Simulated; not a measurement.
# Calculated records

### Polarisability and absorbance of two-dimensional CuTe (model structure)

The cell holds 4 atoms: 2 Te and 2 Cu. Cell: a = 3.780 Å, b = 3.780 Å, c = 18.620 Å, α = 90.0°, β = 90.0°, γ = 90.0°. All Se replaced by Te in a single layer of CuSe. Vacuum lies along c.

```
Te Cu
1.0
     3.78043    0.00000    0.00000
     0.00000    3.78043    0.00000
     0.00000    0.00000   18.62000
Te Cu
2 2
Direct
  0.00000 0.00000 0.59722
  0.50000 0.50000 0.40278
  0.50000 0.00000 0.50000
  0.00000 0.50000 0.50000
```

| Property | Result |
| --- | --- |
| method | DFT, PBE, plane-wave PAW, default files, scalar-relativistic, independent-particle optical response without local fields (and 2 further levels or steps) |
| program | unnamed code |
| settings of one run | response mesh 16×16×1, line width 0.1 eV, carrier damping 0.05 eV, cutoff 420 eV, Fermi-Dirac occupations, smearing width 0.05 eV, geometry relaxed |
| cost | 3 runs, 91 s in all on 4 threads of Intel Xeon 6975P-C (Granite Rapids), shared host (the runs of this entry) |
| notes | Values taken over the cell’s volume include its vacuum. The program’s warnings: optics band completion and optics on partly filled bands. The Fermi-Dirac width of 0.05 eV acts as an electron temperature of 580 K in the carriers’ term. The carriers’ damping of 0.05 eV is typed, not computed; it shapes the response at the lowest energies. Spin-orbit coupling is left out although heavy atoms are present. |
| gap on the path | 0 eV |
| strongest absorbance peak | 4.93 eV |
| peak absorbance | 17.8 % |

At this level (PBE, independent particles) the CuTe sheet is metallic or nearly so and absorbs 1.5 % of green light at normal incidence. In the base run the highest peak of the absorbance, the carriers’ rise at the lowest energies apart, is 17.8 % of normally incident light, at 4.93 eV (E ∥ x, up to 20 eV).

[Logs are printed without paths, hosts, clocks, repeated set-up lines and the standing remarks that a program may print on its own settings, such as how far it seeks lower states.]

[Hosts, paths, dates, database ids (printed as entryN), source tags and the programs' standing remarks are cut or masked in the printed files.]
